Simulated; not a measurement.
# One crystal, many levels of theory: As2S3 (layers cut from the bulk crystal)

Aim: the gap of As2S3 (layers cut from the bulk crystal) at several levels of theory on one structure, with the time that each takes.

Method: density functionals, hybrids and G0W0, plane waves, PAW.

## Step 1: Set-up

The cell holds 10 atoms: 6 S and 4 As. Cell: a = 11.400 Å, b = 4.238 Å, c = 28.500 Å, α = 90.0°, β = 90.0°, γ = 90.0°. It derives from As2S3. Vacuum lies along c.

As a file:

```cif
data_structure
_symmetry_space_group_name_H-M 'P 1'
_symmetry_Int_Tables_number 1
_cell_length_a 11.3999
_cell_length_b 4.2380
_cell_length_c 28.5000
_cell_angle_alpha 90.000
_cell_angle_beta 90.000
_cell_angle_gamma 90.016
_cell_volume 1376.92
loop_
_atom_site_label
_atom_site_type_symbol
_atom_site_fract_x
_atom_site_fract_y
_atom_site_fract_z
_atom_site_occupancy
S1 S 0.84111 0.48870 0.45322 1
S2 S 0.40799 0.48877 0.45317 1
As3 As 0.98330 0.13562 0.47635 1
As4 As 0.26574 0.13568 0.47631 1
S5 S 0.62456 0.95060 0.48910 1
S6 S 0.12456 0.45060 0.51090 1
As7 As 0.76574 0.63568 0.52369 1
As8 As 0.48330 0.63562 0.52365 1
S9 S 0.90799 0.98877 0.54683 1
S10 S 0.34111 0.98870 0.54678 1
```

The structure was relaxed with PBE-D3(BJ). The runs that relaxed it are not among those shown. The Coulomb interaction is cut off across the vacuum.

## Step 2: PBE on the 2×4×1 mesh

The cheap functional maps the bands first; the places of the edges decide which points the dearer methods must see.

This step: DFT, PBE, plane waves, PAW; PAW set soft_1.

Input file input.yaml:

```yaml
crystal:
  lattice:
    - [11.3996510795, -0.0691306813, 0.0]
    - [0.0245400751, 4.2379591174, 0.0]
    - [0.0, 0.0, 28.5]
  atoms:
    - { symbol: S, position: [0.841108128, 0.4887021618, 0.4532245539] }
    - { symbol: S, position: [0.4079922108, 0.4887692093, 0.4531741895] }
    - { symbol: As, position: [0.9832958813, 0.1356161362, 0.4763488032] }
    - { symbol: As, position: [0.2657356558, 0.1356790648, 0.4763137362] }
    - { symbol: S, position: [0.624558124, 0.9506034279, 0.4891016343] }
    - { symbol: S, position: [0.124558124, 0.4506034279, 0.5108983657] }
    - { symbol: As, position: [0.7657356558, 0.6356790648, 0.5236862638] }
    - { symbol: As, position: [0.4832958813, 0.6356161362, 0.5236511968] }
    - { symbol: S, position: [0.9079922108, 0.9887692093, 0.5468258105] }
    - { symbol: S, position: [0.341108128, 0.9887021618, 0.5467754461] }
  periodic: [true, true, false]
kpoints:
  mp_grid: { grid: [2, 4, 1] }
  band_path:
    path: [[0, 0, 0], [0.5, 0, 0], [0.5, 0.5, 0], [0, 0.5, 0], [0, 0, 0]]
    npoints: 10
hamiltonian:
  xc: pbe
  pseudopotentials: { kind: paw, paw: { folder: soft_1 } }
scf:
  occupations: { method: fermi_dirac, width: 0.02 }
  n_extra_bands: 7
output:
  eigenvalues: true
  write_density: true
  write_potential: true
  elf: true
  volumetric_format: npy
```

Command:

```bash
> dft run input.yaml --threads 8 --pin off --max-ram 17510MiB --backend cpu --events-out ev --progress --plain --runs-dir out
```

Numbers of over 12 decimals in the logs are rounded to 6 here.

Output:

```text
scf.n_extra_bands = 7 over 48 filled bands (N_el = 96.0): the run solves 55 bands
Engine: dft, x86_64-unknown-linux-gnu
Pseudopotentials: kind: paw
Pseudopotential: S, paw, valence charge 6, recommended cutoff 420 eV (normal), soft_1/S.paw
Pseudopotential: As, paw, valence charge 15, recommended cutoff 420 eV (normal), soft_1/As.paw
Functional definition: PBE
  parameter kappa = 0.804
  parameter beta = 0.066725
  exchange = pbe_x(kappa = kappa, mu = beta*pi^2/3)
  correlation = pbe_c(beta = beta)
Crystal: 10 atoms, lattice volume = 1376.919 Å³
Basis set: ecut = 420 eV, 26895 PW (Γ)
Bands: 55, of which v1, the nominal top of the filled ones, is band 48 counted from 1 (47 counted from 0)
Symmetry: 2 space group operations
Space group: Pc (ITA 7), of the structure as read, at distance tolerance 1.1e-4 Å
k-points: 6 of 8 (time reversal used)
Non-local potential: S, projectors of the file, l = 0: 2, l = 1: 2, l = 2: 1
Non-local potential: As, projectors of the file, l = 0: 2, l = 1: 2, l = 2: 3, l = 3: 1
PAW form: soft (Blöchl's): semilocal exchange-correlation on the pseudo side does not see the compensation charge
PAW one-centre angular grid: S, 110 points (default); XC on 64 Gauss nodes
PAW one-centre angular grid: As, 590 points (default); XC on 64 Gauss nodes
Initial density: superposition of atomic densities (neutral atoms: chi_scale 0, normalization atom)
Initial wavefunctions: pseudopotential atomic-orbital guess
Functional: x = pbe(κ = 0.804, μ = 0.219515), c = pbe(β = 0.066725)
SCF iter   1: F=—  HF=-24839.567168 eV  |F-HF|=—  |Δ(HF+E_count)|=         —  Δρ=1.68e-2  dr2=5.61e0  ethr=3.10e-3  ⟨swp⟩=11.0  Hψ=1734  notcnv=0
preconditioner: auto → Resta (q_TF=auto, 1.750 Å⁻¹)  ε∞=1.7  [insulator: Δε(μ)=2.569 eV  Ē_g=8.941 eV  σ=0.020 eV  W_gap=1.00  n_scr=126 (ndim 8)  ℏωp=7.5 eV  f_vac=0.784  D(μ)=0.00/eV (n_scr^D=0)  ε∞_Penn≈1.7  vacuum switching on, ρ_ref=5.8e-3 e/Å³]
SCF iter   2: F=—  HF=-24838.385124 eV  |F-HF|=—  |Δ(HF+E_count)|=    1.18e0  Δρ=8.14e-3  dr2=1.02e0  ethr=3.10e-3  ⟨swp⟩=3.8  Hψ=626  notcnv=0  defer=10
SCF iter   3: F=—  HF=-24838.197089 eV  |F-HF|=—  |Δ(HF+E_count)|=   1.88e-1  Δρ=4.07e-3  dr2=1.65e-1  ethr=1.06e-3  ⟨swp⟩=3.7  Hψ=642  notcnv=0  defer=10
SCF iter   4: F=—  HF=-24838.183082 eV  |F-HF|=—  |Δ(HF+E_count)|=   1.40e-2  Δρ=1.25e-3  dr2=1.55e-2  ethr=1.71e-4  ⟨swp⟩=3.0  Hψ=567  notcnv=0  defer=10
SCF iter   5: F=—  HF=-24838.183206 eV  |F-HF|=—  |Δ(HF+E_count)|=   1.24e-4  Δρ=2.72e-4  dr2=1.64e-3  ethr=1.61e-5  ⟨swp⟩=3.0  Hψ=661  notcnv=0  defer=10
SCF iter   6: F=—  HF=-24838.182984 eV  |F-HF|=—  |Δ(HF+E_count)|=   2.22e-4  Δρ=8.34e-5  dr2=6.71e-5  ethr=1.71e-6  ⟨swp⟩=2.5  Hψ=497  notcnv=0  defer=10
SCF iter   7: F=—  HF=-24838.183054 eV  |F-HF|=—  |Δ(HF+E_count)|=   7.00e-5  Δρ=2.88e-5  dr2=7.99e-6  ethr=6.99e-8  ⟨swp⟩=2.7  Hψ=649  notcnv=0  defer=10
SCF iter   8: F=—  HF=-24838.183053 eV  |F-HF|=—  |Δ(HF+E_count)|=   6.79e-7  Δρ=5.83e-6  dr2=4.77e-7  ethr=8.32e-9  ⟨swp⟩=3.0  Hψ=701  notcnv=0  defer=10
SCF iter   9: F=-24838.183054 eV  HF=-24838.183054 eV  |F-HF|=4.74e-8  |Δ(HF+E_count)|=   9.03e-8  Δρ=1.89e-6  dr2=8.53e-8  ethr=1.04e-10  ⟨swp⟩=15.8  Hψ=1468  notcnv=0
SCF 1 converged in 9 iterations: F = -24838.183054 eV  dr2 = 8.53e-8
[...]
NSCF: frozen V_eff on 41 k-points
WARN: The output density's exchange-correlation potential varies sharply where the density is thin. Do not read a vacuum level from v_tot or v_xc, or from such a field of the output density. On a cell that repeats whose density bears no net charge and no dipole along the vacuum's axis use v_es (v_loc + v_h of the components); under efield.dipole_correction with no amplitude use v_es + v_field, which holds any externa [...]
SCF converged after 9 iterations
Free energy (F): -24838.183054 eV
Harris-Foulkes:  -24838.183054 eV  (|F-HF|=4.74e-8)
Internal energy: -24838.183054 eV  (E = F + TS)
E sigma→0 (E₀):  -24838.183054 eV
Fermi energy:    -4.786590 eV
--- Per-component energies (eV) ---
  E_band       = -2286.966780
  E_kinetic    = 1010.214212
  E_local      = -113668.395720  (includes V_loc(G=0)·N_el)
  E_nonlocal   = -1360.288883
  E_hartree    = 56511.689288
  E_xc         = -808.113523
  E_vxc        = -781.396714  (∫ρ·V_xc dr)
  E_paw        = -11706.540691  (= ΣΔE_a)
  E_vpaw       = -510.495990  (= ΣTr[D̂ρ^β])
  E_aug_tail   = -0.000028  (compensation charges beyond the density's cutoff)
  E_ewald      = 45183.252292
  E_smearing   = -0.000000  (= −TS)
  E_closure    = 0.000000  (closes the sum)
  Σ components = -24838.183054   (vs F -24838.183054, Δ=0.00e0)
--- Band table (eV; the first three rows and the last of 6) ---
  k-point 0: bands = [... 44 lower, -6.4092, -6.3127, -6.1729, -6.0495, -3.7771, -3.2879, -3.0576, -3.0403, ... 3 higher]
  k-point 1: bands = [... 44 lower, -6.3610, -6.2815, -6.2497, -5.8109, -3.4470, -3.3352, -2.7530, -2.5714, ... 3 higher]
  k-point 2: bands = [... 44 lower, -6.4349, -6.4349, -6.2849, -6.2849, -2.8499, -2.8499, -1.9895, -1.9895, ... 3 higher]
  k-point 5: bands = [... 44 lower, -6.3596, -6.3592, -5.8713, -5.8688, -2.8786, -2.8773, -2.4055, -2.4054, ... 3 higher]
```

The job ended after 24 s (8 threads of AMD EPYC 7B13 (Zen 3), shared host; peak memory 4.4 GiB; 3 min of CPU time).

Reading the cycles: dr2 is the Hartree energy of the density residual (eV), the measure of convergence; HF is the Harris–Foulkes estimate of the energy, which meets the free energy F at convergence.

Numbers from this step:

| Property | Result |
| --- | --- |
| filled bands | 48 |
| gap | 2.034 eV |
| valence top at | k = (0.000, 0.250, 0.000) |
| conduction bottom at | Γ |
| least direct gap | 2.272 eV |
| cell height | 28.50 Å |
| thickness between outer atoms | 2.669 Å |
| ionisation potential (top face) | 5.811 eV |
| electron affinity (top face) | 3.777 eV |

The gap is indirect, with the least direct gap 0.24 eV higher.

## Step 3: PBE+SOC on the 2×4×1 mesh

The many-body steps leave out spin-orbit coupling, so its effect is taken from a two-component run, with twice the bands.

This step: DFT, PBE with spin-orbit coupling, plane waves, PAW; PAW set soft_1.

Changes to input.yaml since step 2:

```diff
@@ -20,15 +20,19 @@
   band_path:
-    path: [[0, 0, 0], [0.5, 0, 0], [0.5, 0.5, 0], [0, 0.5, 0], [0, 0, 0]]
-    npoints: 10
+    path:
+      - [0.0, 0.0, 0.0]
+      - [0.5, 0.0, 0.0]
+      - [0.5, 0.5, 0.0]
+      - [0.0, 0.5, 0.0]
+      - [0.0, 0.25, 0.0]
+    npoints: 1
 hamiltonian:
   xc: pbe
-  pseudopotentials: { kind: paw, paw: { folder: soft_1 } }
+  pseudopotentials: { kind: paw_fr, paw: { folder: soft_1 } }
 scf:
-  occupations: { method: fermi_dirac, width: 0.02 }
-  n_extra_bands: 7
+  occupations: { method: fixed }
+  n_extra_bands: 14
+magnetization:
+  noncollinear: true
+  spin_orbit: true
 output:
   eigenvalues: true
-  write_density: true
-  write_potential: true
-  elf: true
-  volumetric_format: npy
```

Output:

```text
[...]
non-collinear run that drives no moment, with spin-orbit: no starting moment large enough to seed its density (crystal.atoms[].spin), no starting occupations that ask for one, no magnetisation constraint and no magnetic field, so the semilocal B_xc is pinned to zero
Crystal: 10 atoms, lattice volume = 1376.919 Å³
Basis set: ecut = 420 eV, 26895 PW (Γ)
Bands: 110, of which v1, the nominal top of the filled ones, is band 96 counted from 1 (95 counted from 0)
Symmetry: 2 space group operations + 2 with time reversal
[...]
k-points: 6 of 8 (time reversal used)
Projection manifold: j_resolved (fully-relativistic pseudo-atomic orbitals)
[...]
site 5: m = (+0.0000, +0.0000, +0.0000) μB, |m| = 0.0000 μB  (R = 0.95 Å)
  site 6: m = (+0.0000, +0.0000, +0.0000) μB, |m| = 0.0000 μB  (R = 0.94 Å)
  site 7: m = (+0.0000, +0.0000, +0.0000) μB, |m| = 0.0000 μB  (R = 0.94 Å)
  site 8: m = (+0.0000, +0.0000, +0.0000) μB, |m| = 0.0000 μB  (R = 0.94 Å)
  site 9: m = (+0.0000, +0.0000, +0.0000) μB, |m| = 0.0000 μB  (R = 0.94 Å)
Free energy (F): -24838.718713 eV
[...]
Internal energy: -24838.718713 eV  (E = F + TS)
E sigma→0 (E₀):  -24838.718713 eV
Fermi energy:    -5.810077 eV
[...]
--- Band table (eV; the first three rows and the last of 6) ---
  k-point 0: bands = [... 92 lower, -6.1697, -6.1697, -6.0462, -6.0462, -3.7805, -3.7805, -3.3040, -3.3040, ... 10 higher]
  k-point 1: bands = [... 92 lower, -6.2469, -6.2464, -5.8101, -5.8101, -3.4587, -3.4586, -3.3286, -3.3286, ... 10 higher]
  k-point 2: bands = [... 92 lower, -6.2835, -6.2835, -6.2833, -6.2833, -2.8543, -2.8543, -2.8542, -2.8542, ... 10 higher]
  k-point 5: bands = [... 92 lower, -5.8805, -5.8805, -5.8595, -5.8595, -2.9188, -2.9188, -2.8459, -2.8459, ... 10 higher]
[key lines of the parts left out:]
SCF converged after 10 iterations
Magnetization: |M| = 0.0000 μB,  M = (+0.0000, +0.0000, +0.0000) μB
```

Run time: 73 s. Hardware: 8 threads; peak memory 12 GiB; 9.2 min of CPU time.

Numbers from this step:

```
gap                             : 2.030 eV
valence top at                  : k = (0.000, 0.250, 0.000)
conduction bottom at            : Γ
least direct gap                : 2.266 eV
cell height                     : 28.50 Å
thickness between outer atoms   : 2.669 Å
ionisation potential (top face) : 5.810 eV
electron affinity (top face)    : 3.780 eV
```

The gap is that of PBE.

## Step 4: HSE06 on the 2×4×1 mesh

The screened hybrid is the usual rung above semilocal functionals: a quarter of exact exchange, cut off beyond a few ångström.

This step: DFT, HSE06, plane waves, PAW; PAW set soft_1.

Changes to input.yaml since step 3:

```diff
@@ -28,11 +28,12 @@
 hamiltonian:
-  xc: pbe
-  pseudopotentials: { kind: paw_fr, paw: { folder: soft_1 } }
+  xc: hse06
+  pseudopotentials: { kind: paw, paw: { folder: soft_1 } }
 scf:
   occupations: { method: fixed }
-  n_extra_bands: 14
-magnetization:
-  noncollinear: true
-  spin_orbit: true
+  n_extra_bands: 7
 output:
   eigenvalues: true
+  write_density: true
+  write_potential: true
+  elf: true
+  volumetric_format: npy
```

Output:

```text
[...]
davidson cushion auto → on  (no smearing: the cushion is to keep the highest requested band from converging to the state above it; pin scf.eigensolver.cushion to override)
Crystal: 10 atoms, lattice volume = 1376.919 Å³
Basis set: ecut = 420 eV, 26895 PW (Γ)
Bands: 55, of which v1, the nominal top of the filled ones, is band 48 counted from 1 (47 counted from 0)
[... 1 set-up line as in the run before ...]
[...]
k-points: 6 of 8 (time reversal used)
[...]
k-point 0: bands = [... 44 lower, -7.1717, -6.9110, -6.8830, -6.6691, -3.4688, -3.0085, -2.7262, -2.7073, ... 3 higher]
  k-point 1: bands = [... 44 lower, -7.0244, -7.0207, -6.9011, -6.4120, -3.1059, -2.9927, -2.3748, -2.1704, ... 3 higher]
  k-point 2: bands = [... 44 lower, -7.0997, -7.0997, -6.9361, -6.9361, -2.4747, -2.4747, -1.5961, -1.5961, ... 3 higher]
  k-point 5: bands = [... 44 lower, -7.0102, -7.0099, -6.4914, -6.4885, -2.4875, -2.4862, -2.0071, -2.0069, ... 3 higher]
  the weakly bound empty levels are not read free of the cell's end (exact_exchange)
[key lines of the parts left out:]
Free energy (F): -24845.460154 eV
Fermi energy:    -6.411980 eV
```

Run time: 3.7 min. Hardware: 8 threads; peak memory 3.8 GiB; 27 min of CPU time.

This step gave:

| Item | Value |
| --- | --- |
| gap | 2.943 eV |
| valence top at | k = (0.000, 0.250, 0.000) |
| conduction bottom at | Γ |
| least direct gap | 3.200 eV |
| ionisation potential (top face) | 6.412 eV |
| electron affinity (top face) | 3.469 eV |

The gap stands +0.91 eV against PBE.

## Step 5: G0W0@PBE, 2×4×1 mesh, 1105 empty bands, screening to 50 eV, PAW set soft_1 files

Now the one-shot GW correction: screening in the RPA, then the self-energy of the levels asked for. This step takes PAW set soft_1 files.

This step: G0W0 on PBE, plane waves, PAW; PAW set soft_1.

Changes to input.yaml since step 4:

```diff
@@ -19,12 +19,4 @@
   mp_grid: { grid: [2, 4, 1] }
-  band_path:
-    path:
-      - [0.0, 0.0, 0.0]
-      - [0.5, 0.0, 0.0]
-      - [0.5, 0.5, 0.0]
-      - [0.0, 0.5, 0.0]
-      - [0.0, 0.25, 0.0]
-    npoints: 1
 hamiltonian:
-  xc: hse06
+  xc: pbe
   pseudopotentials: { kind: paw, paw: { folder: soft_1 } }
@@ -32,8 +24,8 @@
   occupations: { method: fixed }
-  n_extra_bands: 7
-output:
-  eigenvalues: true
-  write_density: true
-  write_potential: true
-  elf: true
-  volumetric_format: npy
+  convergence: { dr2_threshold: 1.0e-10 }
+gw:
+  n_empty_bands: 1105
+  ecut_chi: 50.0
+  qp_bands: [v3, c3]
+  qp_kpoints: band_edges
+  screening: { model: contour_deformation }
```

Output:

```text
[...]
Crystal: 10 atoms, lattice volume = 1376.919 Å³
Basis set: ecut = 420 eV, 26895 PW (Γ)
Bands: 58, of which v1, the nominal top of the filled ones, is band 48 counted from 1 (47 counted from 0)
[... 1 set-up line as in the run before ...]
[...]
k-points: 6 of 8 (time reversal used)
[...]
5    47     -5.8714   -17.7351     1.9991   -15.2215  0.7340    -6.3928    -6.3860  root *
     5    48     -5.8688   -17.7359     1.9979   -15.2240  0.7340    -6.3896    -6.3828  root *
     5    49     -2.8786   -10.0753    -3.3341   -14.4810  0.7556    -1.7749    -1.8071  root *
     5    50     -2.8773   -10.0757    -3.3343   -14.4817  0.7556    -1.7735    -1.8056  root *
     5    51     -2.4056    -8.4064    -3.4235   -12.8059  0.7499    -1.3973    -1.4296  root *
[key lines of the parts left out:]
SCF converged after 13 iterations
Free energy (F): -24838.183054 eV
Fermi energy:    -5.810982 eV
```

Elapsed: 17 min, on 8 threads; peak memory 12 GiB.

Numbers from this step:

* bands summed: 1153
* plane waves in the screening matrix: 1117
* G0W0 gap on the mesh: 3.424 eV
* k of the valence top: 0, 0.25, 0
* k of the conduction bottom: 0, 0, 0
* starting gap on the mesh: 2.034 eV
* least direct G0W0 gap on the computed points: 3.733 eV

The gap on the mesh goes from 2.03 eV to 3.42 eV, a correction of +1.39 eV. Between the two edge states, bare exchange in place of the xc potential would open the gap by 6.35 eV, and correlation takes back 4.96 eV.

## Step 6: The ladder

Times are wall times on 8 threads of AMD EPYC 7B13 (Zen 3), shared host, good to a factor of about two. G0W0 rows are gaps on the mesh, lowered by the amount that the mesh misses the start's edges, a rough step that assumes the same correction there, and left as they are where G0W0 moved an edge. Each GW time includes its own self-consistent start, and the row with a band path holds that path's cost.

```
   level   mesh  empty bands, cutoff  gap (eV)  least direct gap (eV)     time
     PBE  2×4×1                    -      2.03                   2.27     24 s
 PBE+SOC  2×4×1                    -      2.03                   2.27     73 s
   HSE06  2×4×1                    -      2.94                   3.20  3.7 min
G0W0@PBE  2×4×1          1105, 50 eV      3.42                      -   17 min
```

## Step 7: Outcome

| Quantity | Value |
| --- | --- |
| PBE | 2.03 eV |
| PBE+SOC | 2.03 eV |
| HSE06 | 2.94 eV |
| G0W0@PBE | 3.42 eV (1153 bands) |
| how G0W0 is read | gap on the mesh, lowered by the amount that the mesh misses the start's edges, a rough step that assumes the same correction there |
| known limits | not at the basis limit; coarse mesh for a sheet; no spin-orbit coupling |

In words: No functional comes within 0.25 eV of G0W0@PBE. Of the functionals, HSE06 lies nearest G0W0@PBE (−0.48 eV), at 0.22 times its time. Spin-orbit coupling changes the PBE gap by −0.004 eV; only rows marked SOC hold it. Bands and cutoff are finite, so the gap is not at the basis limit. The miss can reach some tenths of an eV and take either sign; the mesh is an error of its own. The mesh in the plane is coarse for a sheet; gap and any exciton binding can still move on denser ones.

[Paths, hosts, dates, memory and timing lines, banners, echoed tables and standing remarks are left out of the program output.]

[Logs are printed without paths, hosts, clocks, repeated set-up lines and the standing remarks that a program may print on its own settings, such as how far it seeks lower states.]

[Runs of the session that timed out or met a known fault of the program may be left out.]

[Cells called generated may have been cut or substituted from an entry of the Crystallography Open Database or the Materials Project.]

[Hosts, paths, dates, database ids (printed as entryN), source tags and the programs' standing remarks are cut or masked in the printed files.]
